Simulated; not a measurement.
## NiH (Fm-3m): heat capacity C_V against temperature, fitted and tested on a withheld row

System: NiH (Fm-3m), 1 Ni and 1 H in the cell. Cell as run: a = 2.595, b = 2.595, c = 2.595 Å, angles 60.0, 60.0, 60.0°, 2 atoms. From the study “Lattice dynamics of NiH (Fm-3m)”.

Method: DFT PBEsol, scalar-relativistic, plane waves, PAW; PAW set soft_1. Settings shared by all rows: cutoff 420 eV, 20×20×20 k-mesh, 4×4×4 q-mesh, Methfessel-Paxton occupations, smearing width 0.2 eV, PAW set soft 1. This run has no spin polarisation, although Ni can carry a moment. The phonon runs are without spin polarisation, although the cell has an odd electron count. These are harmonic frequencies at zero temperature: anharmonic shifts, linewidths and thermal expansion are left out.

Harmonic thermodynamic functions per atom, from the density of states. Interpolated from a 4×4×4 q mesh.

Computed values, one withheld:

```tsv
temperature (K)	heat capacity C_V (J/mol-atom/K)
0	0.00
50	2.22
100	7.11
200	12.53
300	16.50
400	19.16
500	20.84
600	21.92
700	22.64
800	23.13
900	?
1000	23.75
```

What heat capacity C_V should the row at temperature = 900 K hold? Fit a suitable law to the other rows.

**Law.** At high temperature the harmonic heat capacity approaches 3R as C_V = 3R (1 − Θ²/20T²), a straight line in 1/T², with Θ the second-moment Debye temperature. Only rows above 0.85 × 3R are used. In symbols, C_V = c0 + c1 (10⁴/T²), with heat capacity C_V in J/mol-atom/K.

**Fit.** Least squares on 4 rows: the means are 0.0184528 for 10⁴/T² and 22.86 for the value; the sums about the means are Sxx = 1.7023e-4 and Sxy = -0.0174823. So c1 = Sxy/Sxx = -102.699 and c0 = 22.86 − c1 × 0.0184528 = 24.7551.

```tsv
temperature (K)	10⁴/T²	computed	fit	computed − fit
600	0.027778	21.92	21.902	0.018
700	0.020408	22.64	22.659	-0.019
800	0.015625	23.13	23.150	-0.020
1000	0.01	23.75	23.728	0.022
```

The intercept, 24.76, stands against 3R = 24.94 J/(mol K). From the slope, Θ = √(−20 × 10⁴ c1 / c0) = 911 K. The 1/T⁴ term that the line leaves out flattens the slope, so this Θ is somewhat low.

**Prediction.** At temperature = 900 K, 10⁴/T² = 0.012346, so the law predicts 23.487 J/mol-atom/K. The computed value is 23.49 J/mol-atom/K, within one unit of its last digit of the prediction. The row lies between fitted rows, so this is an interpolation. The miss is of the size of the rounding of the printed values.

The run (DFPT phonons, PBEsol, NiH, 2 atoms, k-mesh 20×20×20, cutoff 420 eV, q-mesh 4×4×4) took 5.1 min on 4 threads of Arm Neoverse V1, shared host.

[Logs are printed without paths, hosts, clocks, repeated set-up lines and the standing remarks that a program may print on its own settings, such as how far it seeks lower states.]

[Hosts, paths, dates, database ids (printed as entryN), source tags and the programs' standing remarks are cut or masked in the printed files.]
